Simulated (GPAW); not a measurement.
# Core-hole calculation of the O K edge in Cu2O (Cuprite, Pn-3m), part 2 of 2

How does the O K edge of Cu2O (Cuprite, Pn-3m) move when the bonds are compressed or stretched?

GPAW 26.7.0; X-ray absorption from dipole matrix elements to empty bands, plane-wave PAW PBE+U.

So far. Step 8 (Spectrum with FCH, O atom 5): The scaled spectrum changes by 4 % r.m.s. The highest intensity below 16 eV goes from 2.5 eV (2.82) to 2.4 eV (2.85). Step 10 (Spectrum with FCH, O atom 5): Against the first run the r.m.s. difference is 4 %. The highest intensity below 16 eV goes from 2.5 eV (2.82) to 2.6 eV (2.81).

The database entry behind the starting cell differs from later determinations by our own check (0.1 to 0.3 % short, probably kX units), so it need not match the best structure at ambient conditions.

### Step 12. Spectrum with FCH, O atom 5

Changed against the first core-hole run: volume scale from 1 to 1.06.

File xas.py:

```python
import numpy as np
from ase import Atoms
from ase.parallel import parprint, paropen
from gpaw import GPAW, PW, FermiDirac, Mixer, MixerDif, setup_paths
from gpaw.test import gen
setup_paths.insert(0, '.')
gen('O', name='fch1s', xcname='PBE', corehole=(1, 0, 1), write_xml=True)
from gpaw.mpi import world
world.barrier()

atoms = Atoms('Cu8O4',
    cell=[[4.34355062, 0, 4.34355062],
     [0, 4.34355062, 4.34355062],
     [-4.34355062, 0, 4.34355062]],
    scaled_positions=[[0.625, 0.25, 0.875],
     [0.125, 0.25, 0.375],
     [0.125, 0.75, 0.375],
     [0.625, 0.75, 0.875],
     [0.125, 0.75, 0.875],
     [0.625, 0.75, 0.375],
     [0.125, 0.25, 0.875],
     [0.625, 0.25, 0.375],
     [0.25, 0.5, 0.75],
     [0.75, 0.5, 0.25],
     [0, 0, 0],
     [0.5, 0, 0.5]],
    magmoms=[1.0, 1.0, -1.0, -1.0, 1.0, 1.0, -1.0, -1.0, 0.0, 0.0, 0.0, 0.0],
    pbc=True)
atoms.calc = calc = GPAW(legacy_gpaw=True, mode=PW(500, force_complex_dtype=True), xc='PBE', setups={'Cu': ':d,5', 8: 'fch1s'},
    kpts={'size': (4, 4, 4), 'gamma': True}, occupations=FermiDirac(0.02),
    charge=0, mixer=MixerDif(0.05, 8, 50), maxiter=150,
    convergence={'density': 0.0001, 'eigenstates': 1e-6}, txt='scf.txt')
energy = atoms.get_potential_energy() + calc.get_reference_energy()
ef = calc.get_fermi_level()
out = dict(energy=energy, fermi=ef, forces=atoms.get_forces().tolist(), magmoms=atoms.get_magnetic_moments().tolist())
parprint(f'all-electron energy {energy:.4f} eV, Fermi level {ef:.4f} eV')
ev = np.array([[calc.get_eigenvalues(k, s) for k in range(len(calc.get_ibz_k_points()))] for s in range(calc.get_number_of_spins())])
out['homo'], out['lumo'], out['counts'] = ev[ev < ef].max(), ev[ev > ef].min(), sorted(set((ev < ef).sum((0, 2)).tolist()))
out['filled'] = (ev[:, 0] < ef).sum(1).tolist()

from ase.units import Ha
from gpaw.xas import dipole_matrix_elements
nb = int(calc.get_number_of_electrons() / 2) + 100
top, nb = nb, nb + 8 + nb // 12
nscf = calc.fixed_density(kpts={'size': (6, 6, 6), 'gamma': True}, nbands=nb,
    convergence={'bands': top, 'eigenstates': 5e-3}, maxiter=60, txt='nscf.txt')
cell = atoms.cell.array
ops = [cell.T @ U.T @ np.linalg.inv(cell.T) for U in nscf.wfs.kd.symmetry.op_scc]
filled = [56, 56]  # bands filled in the ground state, by spin
E = np.arange(-6, 34, 0.1)
fwhm = np.interp(E, [4, 25], [0.9, 3.5])
Y, X, zero, highest = 0, 0, 1e9, 1e9
for spin in range(nscf.get_number_of_spins()):
    wfs = nscf.wfs
    mine = wfs.bd.get_slice()  # this rank's bands
    A = dipole_matrix_elements(wfs.setups[8])
    eps = np.zeros((wfs.kd.nibzkpts, nb))
    d = np.zeros((3, A.shape[1], wfs.kd.nibzkpts, nb), complex)
    for kpt in wfs.kpt_u:
        if kpt.s == spin and 8 in kpt.P_ani:
            eps[kpt.k, mine] = kpt.eps_n * Ha
            d[:, :, kpt.k, mine] = (kpt.weight * wfs.nspins / 2) ** 0.5 * np.inner(A, kpt.P_ani[8])
    world.sum(eps)
    world.sum(d)
    T = np.einsum('amkn,bmkn->abkn', d, d.conj()).real
    T = sum(np.einsum('ai,ijkn,bj->abkn', R, T, R) for R in ops) / len(ops)
    empty = np.ones_like(eps, bool) & (np.arange(nb) >= filled[spin])
    zero, highest = min(zero, eps[empty].min()), min(highest, eps[:, top - 1].min())
    lines = [(eps, T, empty)] if spin == 0 else lines + [(eps, T, empty)]
for eps, T, empty in lines:
    f = np.einsum('aakn->akn', T).reshape(3, -1)
    x = eps.ravel() - zero
    w = np.interp(x, E, fwhm) / 2.35482
    g = np.exp(-0.5 * ((E[:, None] - x) / w) ** 2) / (w * (2 * np.pi) ** 0.5)
    Y = Y + (f * empty.ravel()) @ g.T
    X = X + (f * ~empty.ravel()) @ g.T
out.update(E=E.round(2).tolist(), xas=Y.tolist(), xes=X.tolist(), zero=zero, valid=highest - zero, nk=len(eps), nb=nb)
for i in range(0, len(E), 10):
    parprint(f'{E[i]:7.2f}', *(f'{v:10.3e}' for v in Y[:, i]))
import json
with paropen('out.json', 'w') as f:
    json.dump(out, f)
```

The run is started by

```console
$ OMP_NUM_THREADS=1 mpirun -n 4 gpaw python xas.py
```

Elapsed: 6.2 min, on 4 MPI ranks of Arm Neoverse V1, shared host; peak memory 0.88 GiB; 25 min of CPU time.

```tsv
E (eV)	first run	this run
-2.0	0.00	0.00
-1.0	0.00	0.00
0.0	0.03	0.03
1.0	0.52	0.48
2.0	2.35	2.08
3.0	2.44	2.61
4.0	0.79	0.86
5.0	0.72	0.72
6.0	0.50	0.52
7.0	0.60	0.67
8.0	0.83	0.82
9.0	0.75	0.76
10.0	0.83	0.89
11.0	1.10	1.21
12.0	1.45	1.47
13.0	1.45	1.37
14.0	1.25	1.21
15.0	1.10	1.04
16.0	0.91	0.85
17.0	0.72	0.70
18.0	0.63	0.64
19.0	0.62	0.65
20.0	0.67	0.70
21.0	0.76	0.79
22.0	0.84	0.85
23.0	0.85	0.80
24.0	0.75	0.67
25.0	0.62	0.56
26.0	0.53	0.56
27.0	0.57	0.69
28.0	0.72	0.90
29.0	0.93	1.06
30.0	1.07	1.10
31.0	1.09	1.02
32.0	1.00	0.92
```

The scaled spectrum changes by 7 % r.m.s. The highest intensity below 16 eV goes from 2.5 eV (2.82) to 2.7 eV (2.80).

The photon energy of the zero moves by -0.35 eV.

### Step 13. The volumes side by side

```tsv
volume	nearest distance (Å)	shift of the zero (eV)	maximum 1 (eV above own zero)	maximum 2 (eV above own zero)	maximum 3 (eV above own zero)	maximum 4 (eV above own zero)
0.94	1.807	+0.39	2.3	8.3	12.8	23.1
0.97	1.826	+0.19	2.4	8.1	12.6	22.8
1	1.845	+0.00	2.5	8.0	12.5	22.6
1.03	1.863	-0.18	2.6	7.9	12.3	22.3
1.06	1.881	-0.35	2.7	7.8	12.2	22.1
```

The curves, each shifted by its zero's change so that they share one photon-energy axis, counted from the zero at V × 1:

```tsv
E (eV)	V × 0.94	V × 0.97	V × 1	V × 1.03	V × 1.06
-2.0	0.00	0.00	0.00	0.00	0.00
-1.0	0.00	0.00	0.00	0.00	0.00
0.0	0.00	0.01	0.03	0.05	0.10
1.0	0.22	0.36	0.52	0.72	0.94
2.0	1.93	2.18	2.35	2.47	2.57
3.0	2.75	2.61	2.44	2.24	1.98
4.0	1.11	0.90	0.79	0.76	0.78
5.0	0.73	0.75	0.72	0.67	0.63
6.0	0.57	0.52	0.50	0.50	0.53
7.0	0.47	0.52	0.60	0.69	0.77
8.0	0.71	0.79	0.83	0.81	0.79
9.0	0.79	0.76	0.75	0.75	0.78
10.0	0.73	0.77	0.83	0.89	0.97
11.0	0.88	0.98	1.10	1.22	1.33
12.0	1.22	1.36	1.45	1.49	1.47
13.0	1.52	1.51	1.45	1.37	1.31
14.0	1.40	1.31	1.25	1.20	1.16
15.0	1.20	1.15	1.10	1.03	0.97
16.0	1.06	0.98	0.91	0.84	0.79
17.0	0.86	0.78	0.72	0.69	0.67
18.0	0.67	0.63	0.63	0.63	0.64
19.0	0.59	0.60	0.62	0.64	0.66
20.0	0.61	0.64	0.67	0.70	0.73
21.0	0.68	0.72	0.76	0.79	0.82
22.0	0.77	0.81	0.84	0.85	0.85
23.0	0.85	0.86	0.85	0.81	0.76
24.0	0.85	0.81	0.75	0.68	0.62
25.0	0.75	0.68	0.62	0.56	0.54
26.0	0.63	0.57	0.53	0.54	0.59
27.0	0.54	0.53	0.57	0.65	0.76
28.0	0.54	0.61	0.72	0.85	0.96
29.0	0.66	0.80	0.93	1.03	1.09
30.0	0.86	0.99	1.07	1.10	1.08
31.0	1.03	1.08	1.09	1.05	0.99
32.0	1.08	1.06	1.00	0.94	0.89
```

### Step 14. Summary of results

- absorber and edge: O K, atom 5 of the ground-state input (counted from 1)
- surroundings: 4 Cu at 1.84 Å (tetrahedral, site symmetry -43m)
- highest intensity below 16 eV: 2.5 eV above the zero, height 2.82
- photon energy of the zero (spin-polarised hole, raw): 529.9 eV (uncertain by a few eV)

**Reading.** From V × 0.94 to V × 1.06 the nearest distance grows by 0.074 Å and the zero moves by -0.74 eV. Above their own zero, the maxima move from 2.3 to 2.7 eV, from 8.3 to 7.8 eV, from 12.8 to 12.2 eV and from 23.1 to 22.1 eV. The one highest in energy moves most, in the direction that the rule ΔE·R² ≈ constant for scattering resonances gives. The O K edge of atom 5, with 4 Cu at 1.84 Å (tetrahedral, site symmetry -43m), has its highest intensity of the first 16 eV at 2.5 eV above the zero, near 532 eV in photon energy (uncertain by a few eV), 2.8 times the mean level of the first 20 eV (Gaussian full width 0.9 eV up to 4 eV, rising linearly to 3.5 eV at 25 eV). The hole lies in one spin channel, while the script sums the empty states of both and takes the lower zero; where the two channels are split, this blurs and shifts the curve. The starting moments shrank to 0.00 μB or less, so this is hardly a magnetic state. The holes are only 6.0 Å apart, so the shape is probably not converged with cell size; no larger cell was run here. The mesh is coarse (0.25 Å⁻¹ between points), so small maxima may be mesh ripples. The structure is a published determination, not relaxed.

[Logs are printed without paths, hosts, clocks, repeated set-up lines and the standing remarks that a program may print on its own settings, such as how far it seeks lower states.]

[Hosts, paths, dates, database ids (printed as entryN), source tags and the programs' standing remarks are cut or masked in the printed files.]

[Lists of maxima count a maximum above −3 eV only where it reaches 4 % of the highest in the window and stands out from its surroundings by 2 % of it (1.5 % where it reaches 55 %); shoulders and weaker maxima are passed over, and of the rest the first, up to two pre-edge ones and the few strongest are named.]
